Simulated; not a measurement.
**Knight shifts in NbPd3**

Aim: the contact shift that conduction electrons give to the nuclei of NbPd3, and how far it is converged.

Main program and level: unnamed code; DFT, PBE, plane-wave PAW, default files (PAW set soft_2), collinear spin, scalar-relativistic.

### Step 1. The starting structure

Symmetry: I4/mmm, No. 139, tetragonal system. The conventional cell has a = 3.870 Å, b = 3.870 Å, c = 7.960 Å, α = 90.00°, β = 90.00°, γ = 90.00°. Nearest to Pd lie 4 Nb at 2.74 Å and 8 Pd at 2.78 Å. Nearest to Pd lie 8 Pd at 2.74 to 2.78 Å and 4 Nb at 2.78 Å. Nb has 12 Pd at 2.74 to 2.78 Å nearest. Farther neighbours are not listed.

The cell is an entry of the Crystallography Open Database; it need not be the form that is stable at ambient conditions.

### Step 2. The crystal in a Zeeman field

A field acting on the spins alone polarises the electrons at the Fermi level, and through exchange the cores. The spin density that this leaves at a nucleus gives the contact field (2μ₀/3) μB ρ_s, and its ratio to B is the isotropic contact shift K; the spin-dipolar anisotropy is not included. The field, 300 T, is far above laboratory fields so that the moment stands clear of numerical noise; it splits the spins by 35 meV, against a smearing of 100 meV. The net moment comes from states near the Fermi level, so the mesh must be dense.

Input file input.yaml:

```yaml
crystal:
  lattice:
    - [-1.935, 1.935, 3.98]
    - [1.935, -1.935, 3.98]
    - [1.935, 1.935, -3.98]
  atoms:
    - { symbol: Pd, position: [0.5, 0.5, 0.0] }
    - { symbol: Pd, position: [0.25, 0.75, 0.5] }
    - { symbol: Pd, position: [0.75, 0.25, 0.5] }
    - { symbol: Nb, position: [0.0, 0.0, 0.0] }
kpoints:
  mp_grid: { grid: [16, 16, 16] }
scf:
  lower_state_search: "off"
  occupations: { method: fermi_dirac, width: 0.1 }
  convergence: { dr2_threshold: 1.0e-10 }
hamiltonian:
  xc: pbe
output:
  efg:
    contact_densities: true
    quadrupole_moments_barn: { Pd: 0.66, Nb: -0.32 }
  forces: false
  dos: { de: 0.02 }
  write_density: true
  write_potential: true
  elf: true
  volumetric_format: npy
magnetization:
  spin_polarized: true
  magnetic_field: 300
```

Run with:

```
$ dft run input.yaml --threads 4 --pin off --max-ram 8192MiB --backend cpu --events-out ev --progress --plain --runs-dir out
```

Numbers of over 12 decimals in the logs are rounded to 6 here.

Log:

```text
[a pick of lines, long numbers rounded; other set-up, energy and force rows are left out]
Functional definition: PBE
Basis set: ecut = 420 eV, 1177 PW (Γ)
Symmetry: 16 space group operations
k-points: 349 of 4096
SCF iter   1: F=—  HF=-25483.488325 eV  |F-HF|=—  |Δ(HF+E_count)|=         —  Δρ=1.60e-1 (↑1.58e-1 ↓1.60e-1)  dr2=1.00e2  dr2_m=9.49e-4  M=0.084 μB ∫|m|=0.084 μB  β_m=1.00  ethr=3.10e-3  ⟨swp⟩=5.7  Hψ=105524  notcnv=0  defer=21
preconditioner: auto → Kerker (q_TF=auto, 2.782 Å⁻¹)  [metal: Δε(μ)=0.001 eV  Ē_g=6.982 eV  σ=0.100 eV  W_gap=0.00  n_scr=14 (ndim 8)  ℏωp=28.5 eV  f_vac=0.000  D(μ)=4.81/eV (n_scr^D=60)]
SCF iter   2: F=—  HF=-25473.223283 eV  |F-HF|=—  |Δ(HF+E_count)|=    1.03e1  Δρ=3.79e-2 (↑3.79e-2 ↓3.70e-2)  dr2=2.91e0  dr2_m=4.20e-4  M=0.036 μB ∫|m|=0.036 μB  β_m=0.30  ethr=3.10e-3  ⟨swp⟩=3.0  Hψ=65534  notcnv=0  defer=177
SCF iter   3: F=—  HF=-25472.828178 eV  |F-HF|=—  |Δ(HF+E_count)|=   3.95e-1  Δρ=2.67e-2 (↑2.67e-2 ↓2.62e-2)  dr2=1.36e0  dr2_m=2.47e-4  M=0.036 μB ∫|m|=0.036 μB  β_m=0.30  ethr=3.10e-3  ⟨swp⟩=2.0  Hψ=39372  notcnv=0  defer=265
SCF iter   4: F=—  HF=-25467.966321 eV  |F-HF|=—  |Δ(HF+E_count)|=    4.86e0  Δρ=7.23e-2 (↑7.23e-2 ↓6.98e-2)  dr2=3.52e0  dr2_m=2.41e0  M=4.990 μB ∫|m|=4.990 μB  ethr=2.03e-3  ⟨swp⟩=2.1  Hψ=49016  notcnv=0  defer=338
SCF iter   5: F=—  HF=-25471.667923 eV  |F-HF|=—  |Δ(HF+E_count)|=         —  Δρ=5.76e-2 (↑5.29e-2 ↓5.76e-2)  dr2=5.19e-2  dr2_m=1.65e0  M=0.973 μB ∫|m|=1.053 μB  β_m=0.30  ethr=2.03e-3  ⟨swp⟩=2.1  Hψ=38430  notcnv=0  defer=682
SCF iter   6: F=—  HF=-25472.021744 eV  |F-HF|=—  |Δ(HF+E_count)|=   3.54e-1  Δρ=4.26e-2 (↑4.03e-2 ↓4.26e-2)  dr2=2.52e-2  dr2_m=9.26e-1  M=0.766 μB ∫|m|=0.848 μB  β_m=0.30  ethr=7.75e-5  ⟨swp⟩=1.9  Hψ=40425  notcnv=0  defer=682
SCF iter   7: F=—  HF=-25472.231007 eV  |F-HF|=—  |Δ(HF+E_count)|=   2.09e-1  Δρ=3.13e-2 (↑3.13e-2 ↓3.02e-2)  dr2=7.49e-3  dr2_m=5.15e-1  M=0.619 μB ∫|m|=0.700 μB  β_m=0.30  ethr=3.76e-5  ⟨swp⟩=2.7  Hψ=54097  notcnv=0  defer=682
SCF iter   8: F=—  HF=-25472.347441 eV  |F-HF|=—  |Δ(HF+E_count)|=   1.16e-1  Δρ=2.34e-2 (↑2.34e-2 ↓2.28e-2)  dr2=3.97e-3  dr2_m=2.90e-1  M=0.505 μB ∫|m|=0.584 μB  β_m=0.30  ethr=1.12e-5  ⟨swp⟩=1.8  Hψ=36071  notcnv=0  defer=682
SCF iter   9: F=—  HF=-25472.415948 eV  |F-HF|=—  |Δ(HF+E_count)|=   6.85e-2  Δρ=1.74e-2 (↑1.74e-2 ↓1.72e-2)  dr2=1.08e-3  dr2_m=1.63e-1  M=0.420 μB ∫|m|=0.494 μB  β_m=0.30  ethr=5.92e-6  ⟨swp⟩=2.0  Hψ=44911  notcnv=0  defer=682
SCF iter  10: F=—  HF=-25472.456433 eV  |F-HF|=—  |Δ(HF+E_count)|=   4.05e-2  Δρ=1.32e-2 (↑1.32e-2 ↓1.29e-2)  dr2=6.47e-4  dr2_m=9.25e-2  M=0.354 μB ∫|m|=0.421 μB  β_m=0.65  ethr=1.61e-6  ⟨swp⟩=2.0  Hψ=50007  notcnv=0  defer=682
[...]
SCF iter  13: F=—  HF=-25472.525276 eV  |F-HF|=—  |Δ(HF+E_count)|=   4.64e-4  Δρ=5.15e-4 (↑5.15e-4 ↓3.34e-4)  dr2=5.46e-4  dr2_m=2.00e-5  M=0.055 μB ∫|m|=0.055 μB  β_m=0.76  ethr=3.05e-7  ⟨swp⟩=2.0  Hψ=52477  notcnv=0  defer=618
SCF iter  14: F=—  HF=-25472.525118 eV  |F-HF|=—  |Δ(HF+E_count)|=         —  Δρ=4.82e-4 (↑4.82e-4 ↓4.62e-4)  dr2=9.60e-5  dr2_m=1.07e-4  M=0.033 μB ∫|m|=0.033 μB  β_m=0.76  ethr=3.05e-7  ⟨swp⟩=5.7  Hψ=73096  notcnv=0  defer=38
SCF iter  15: F=—  HF=-25472.525204 eV  |F-HF|=—  |Δ(HF+E_count)|=   8.59e-5  Δρ=2.93e-4 (↑2.93e-4 ↓2.47e-4)  dr2=8.61e-5  dr2_m=2.73e-5  M=0.040 μB ∫|m|=0.040 μB  β_m=0.82  ethr=1.43e-7  ⟨swp⟩=2.2  Hψ=49092  notcnv=0  defer=38
SCF iter  16: F=—  HF=-25472.525231 eV  |F-HF|=—  |Δ(HF+E_count)|=   2.73e-5  Δρ=1.95e-4 (↑1.33e-4 ↓1.95e-4)  dr2=4.52e-5  dr2_m=8.30e-6  M=0.043 μB ∫|m|=0.043 μB  β_m=0.80  ethr=1.29e-7  ⟨swp⟩=2.0  Hψ=40965  notcnv=0  defer=38
SCF iter  17: F=—  HF=-25472.525238 eV  |F-HF|=—  |Δ(HF+E_count)|=   6.58e-6  Δρ=6.86e-5 (↑4.25e-5 ↓6.86e-5)  dr2=2.24e-6  dr2_m=1.43e-6  M=0.047 μB ∫|m|=0.047 μB  β_m=0.90  ethr=6.74e-8  ⟨swp⟩=2.2  Hψ=42268  notcnv=0  defer=38
SCF iter  18: F=—  HF=-25472.525240 eV  |F-HF|=—  |Δ(HF+E_count)|=   1.90e-6  Δρ=4.40e-5 (↑4.40e-5 ↓3.56e-5)  dr2=4.21e-6  dr2_m=1.23e-7  M=0.048 μB ∫|m|=0.048 μB  β_m=0.90  ethr=3.34e-9  ⟨swp⟩=2.0  Hψ=50249  notcnv=0  defer=38
SCF iter  19: F=—  HF=-25472.525239 eV  |F-HF|=—  |Δ(HF+E_count)|=   3.49e-7  Δρ=5.58e-6 (↑5.58e-6 ↓3.65e-6)  dr2=5.16e-8  dr2_m=2.99e-9  M=0.049 μB ∫|m|=0.049 μB  β_m=0.95  ethr=3.34e-9  ⟨swp⟩=2.1  Hψ=39997  notcnv=0  defer=38
SCF iter  20: F=—  HF=-25472.525239 eV  |F-HF|=—  |Δ(HF+E_count)|=   1.96e-9  Δρ=4.84e-7 (↑4.84e-7 ↓2.95e-7)  dr2=1.31e-10  dr2_m=5.77e-11  M=0.049 μB ∫|m|=0.049 μB  β_m=0.98  ethr=7.71e-11  ⟨swp⟩=2.4  Hψ=44487  notcnv=0  defer=38
SCF iter  21: F=-25472.525239 eV  HF=-25472.525239 eV  |F-HF|=1.46e-11  |Δ(HF+E_count)|=  1.46e-10  Δρ=1.21e-7 (↑1.21e-7 ↓1.20e-7)  dr2=2.30e-11  dr2_m=3.48e-12  M=0.049 μB ∫|m|=0.049 μB  β_m=0.97  ethr=1.00e-12  ⟨swp⟩=4.4  Hψ=68442  notcnv=0
SCF iter  22: F=-25472.525239 eV  HF=-25472.525239 eV  |F-HF|=3.64e-12  |Δ(HF+E_count)|=  3.64e-12  Δρ=2.69e-8 (↑2.69e-8 ↓2.64e-8)  dr2=9.28e-13  dr2_m=2.44e-13  M=0.049 μB ∫|m|=0.049 μB  ethr=1.00e-12  ⟨swp⟩=1.0  Hψ=61303  notcnv=0
SCF converged after 22 iterations
Magnetization: 0.0486 μB (33.5243 up, 33.4757 down)
Absolute magnetization: 0.0487 μB (∫|ρ↑−ρ↓|, with the PAW one-centre terms)
Per-site moments (μB) at R_I (Å): [(0.00587232, 1.128808), (0.00350843, 1.128808), (0.00350843, 1.128808), (0.023466, 1.128808)]
Free energy (F): -25472.525239 eV
Fermi energy:    21.025214 eV
--- PAW observables at the nuclei: V_zz in 10²¹ V/m², potentials from the cell's mean, atoms counted from 1 ---
  atom   1  Pd V_zz =   -11.601978   η = 0.0000   by run symmetry: allowed   C_q = -185.1528 MHz
            electrostatic potential = -7256.526767 V   contact ρ = 865678.847221 e/Å³   contact ρ_s (e/Å³): all electrons +0.018392, valence +0.027051
  atom   2  Pd V_zz =    +1.874021   η = 0.0000   by run symmetry: allowed   C_q = +29.9070 MHz
            electrostatic potential = -7256.475566 V   contact ρ = 865672.240455 e/Å³   contact ρ_s (e/Å³): all electrons +0.009768, valence +0.016184
  atom   3  Pd V_zz =    +1.874021   η = 0.0000   by run symmetry: allowed   C_q = +29.9070 MHz
            electrostatic potential = -7256.475566 V   contact ρ = 865672.240455 e/Å³   contact ρ_s (e/Å³): all electrons +0.009768, valence +0.016184
  atom   4  Nb V_zz =    -2.014601   η = 0.0000   by run symmetry: allowed   C_q = +15.5881 MHz
            electrostatic potential = -6146.286266 V   contact ρ = 540925.499504 e/Å³   contact ρ_s (e/Å³): all electrons -0.002211, valence +0.012498
--- Band table (eV; the first three rows and the last of 698) ---
  k-point 0 ↑: bands = ["-63.8764", "-63.8271", "-63.8129", "-34.7206", "-29.7051", "-29.6525", "-29.6525", "-29.6474", "-29.6474", "-29.6018", "-29.4335", "-29.4335", "-29.3499", "-10.7594", "-10.7594", "-10.7438", "13.2315", "14.8567", "15.2107", "15.9186", "15.9341", "16.9094", "16.9094", "17.1473", "17.1473", "17.4887", "18.1772", "18.1772", "18.6910", "18.8924", "19.5037", "20.6456", "21.6515", "22.1219", "22.3544", "22.3544", "23.5693", "23.9777", "29.5488", "29.5488", "30.0345", "30.4742"]
  k-point 1 ↑: bands = ["-63.8755", "-63.8279", "-63.8131", "-34.7208", "-29.7038", "-29.6556", "-29.6534", "-29.6472", "-29.6439", "-29.5944", "-29.4422", "-29.4330", "-29.3504", "-10.7632", "-10.7606", "-10.7438", "13.3350", "14.9247", "15.2760", "15.9822", "15.9895", "16.8384", "16.9704", "17.0744", "17.1714", "17.5351", "18.1331", "18.1562", "18.7288", "18.8967", "19.4563", "20.5387", "21.6647", "21.7435", "22.0202", "22.3463", "23.7257", "24.2793", "29.3309", "29.3984", "29.4604", "29.7919"]
  k-point 2 ↑: bands = ["-63.8727", "-63.8300", "-63.8137", "-34.7212", "-29.7006", "-29.6722", "-29.6553", "-29.6470", "-29.6195", "-29.5798", "-29.4668", "-29.4318", "-29.3519", "-10.7729", "-10.7638", "-10.7440", "13.6352", "15.0969", "15.4878", "16.1509", "16.1640", "16.6424", "16.8490", "17.1535", "17.2108", "17.6596", "18.1043", "18.1260", "18.7133", "18.8989", "19.3244", "20.3120", "20.8854", "21.6698", "21.7506", "22.3119", "23.1501", "25.4325", "28.6450", "28.6839", "29.0354", "29.1796"]
  k-point 348 ↓: bands = ["-63.8292", "-63.7899", "-63.7844", "-34.6737", "-29.6829", "-29.6829", "-29.6030", "-29.5616", "-29.5301", "-29.5301", "-29.4072", "-29.4072", "-29.3720", "-10.7146", "-10.6975", "-10.6975", "14.7560", "14.9838", "15.2641", "15.2641", "15.4132", "15.4764", "16.1339", "16.4499", "18.2513", "18.6986", "18.6986", "18.9882", "19.5583", "19.5583", "19.6655", "19.9527", "20.6818", "22.6432", "22.9865", "23.1676", "23.1676", "23.9150", "24.1459", "24.1459", "31.9908", "32.7780"]
```

Run time: 53 s. Hardware: 4 threads of Arm Neoverse V1, shared host; peak memory 1.3 GiB; 3.4 min of CPU time.

The moment is 0.0486 μB a cell, a spin susceptibility of 22.6 × 10⁻⁶ emu per mole of atoms. With 7.769 T for 1 e/Å³:

```
 site  nucleus  contact shift (ppm)  from valence states  rest (mostly cores)
Pd(1)    105Pd                  476                  701                 -224
Pd(2)    105Pd                  253                  419                 -166
   Nb     93Nb                  -57                  324                 -381
```

The split depends on the files: semicore shells that they treat as valence count in the first part.

### Step 3. Is the response linear?

The shift is a ratio that holds only while the moment grows in step with the field, so the field is doubled.

input.yaml: that of step 2 with these lines changed.

```diff
@@ -23,9 +23,4 @@
   forces: false
-  dos: { de: 0.02 }
-  write_density: true
-  write_potential: true
-  elf: true
-  volumetric_format: npy
 magnetization:
   spin_polarized: true
-  magnetic_field: 300
+  magnetic_field: 600
```

Log:

```text
[a pick of lines, long numbers rounded; other set-up, energy and force rows are left out]
[...]
Basis set: ecut = 420 eV, 1177 PW (Γ)
[... 1 set-up line as in the run before ...]
k-points: 349 of 4096
[...]
SCF converged after 19 iterations
Magnetization: 0.0969 μB (33.5484 up, 33.4516 down)
Absolute magnetization: 0.0971 μB (∫|ρ↑−ρ↓|, with the PAW one-centre terms)
Per-site moments (μB) at R_I (Å): [(0.011737, 1.128808), (0.00701672, 1.128808), (0.00701672, 1.128808), (0.046725, 1.128808)]
Free energy (F): -25472.526503 eV
Fermi energy:    21.024440 eV
[...]
atom   1  Pd V_zz =   -11.596757   η = 0.0000   by run symmetry: allowed   C_q = -185.0695 MHz
[...]
atom   2  Pd V_zz =    +1.886628   η = 0.0000   by run symmetry: allowed   C_q = +30.1082 MHz
[...]
atom   3  Pd V_zz =    +1.886628   η = 0.0000   by run symmetry: allowed   C_q = +30.1082 MHz
[...]
atom   4  Nb V_zz =    -2.001181   η = 0.0000   by run symmetry: allowed   C_q = +15.4843 MHz
[...]
```

Elapsed: 41 s, on 4 threads; peak memory 1.3 GiB; 2.6 min of CPU time.

The moment goes from 0.0486 to 0.0969 μB, a factor of 1.99, and the shift of Pd(1) from 476 to 483 ppm. The response is linear on all sites, to 3 % of the larger of shift and valence part or 3 ppm; the largest move is +6 ppm, on Pd(1).

### Step 4. Other settings

Each row names what differs in the settings from the first run, the PAW files staying the same unless named (PBE, default files (PAW set soft_2), mesh 16×16×16, fermi dirac smearing of 0.1 eV, cutoff 420 eV, 300 T). Shifts in ppm; times on 4 threads of Arm Neoverse V1, shared host.

```
                      run     time  χ_s (10⁻⁶ emu/mol)  Pd(1)  Pd(2)   Nb
                first run     53 s                22.6    476    253  -57
                   PBEsol     47 s                21.4    591    341   76
      fermi dirac 0.15 eV     46 s                22.8    659    365  -73
JTH files, cutoff 1170 eV  2.8 min                22.8    503    265  -73
```

### Step 5. Results

| Quantity | Value |
| --- | --- |
| 105Pd contact shift, Pd(1) | 476 ppm |
| 105Pd contact shift, Pd(2) | 253 ppm |
| 93Nb contact shift | -57 ppm |
| spin susceptibility | 22.6 × 10⁻⁶ emu per mole of atoms |

**Reading.** The spin part of the Knight shift is 476 ppm on Pd(1), 253 ppm on Pd(2) and -57 ppm on Nb in the first run. For its size, with shifts under 60 ppm counted as 60, Nb moves most with the settings. Widening the smearing to 0.15 eV changes the shift of Nb by -16 ppm. No row of the table has a finer mesh on this cell, so the value may still hold a sampling error. Another functional changes the shift of Nb by +133 ppm (PBEsol). Other files change the shift of Nb by -16 ppm (JTH files, with their own cutoff). Over the rows of this table on the first cell the shift spans 476 to 659 ppm on Pd(1), 253 to 365 ppm on Pd(2) and -73 to 76 ppm on Nb. On Nb the runs differ even in sign. On Pd(1) the cores give a negative part that offsets part of the valence part, as is usual where d states carry the induced moment. On Pd(2) the cores give a negative part that offsets part of the valence part, as is usual where d states carry the induced moment. 1 further run of this session (failed, refused or on trial settings) is not shown. The orbital shift is left out; on d- and f-block metals such as Pd and Nb it can be large.

[Logs are printed without paths, hosts, clocks, repeated set-up lines and the standing remarks that a program may print on its own settings, such as how far it seeks lower states.]

[Hosts, paths, dates, database ids (printed as entryN), source tags and the programs' standing remarks are cut or masked in the printed files.]
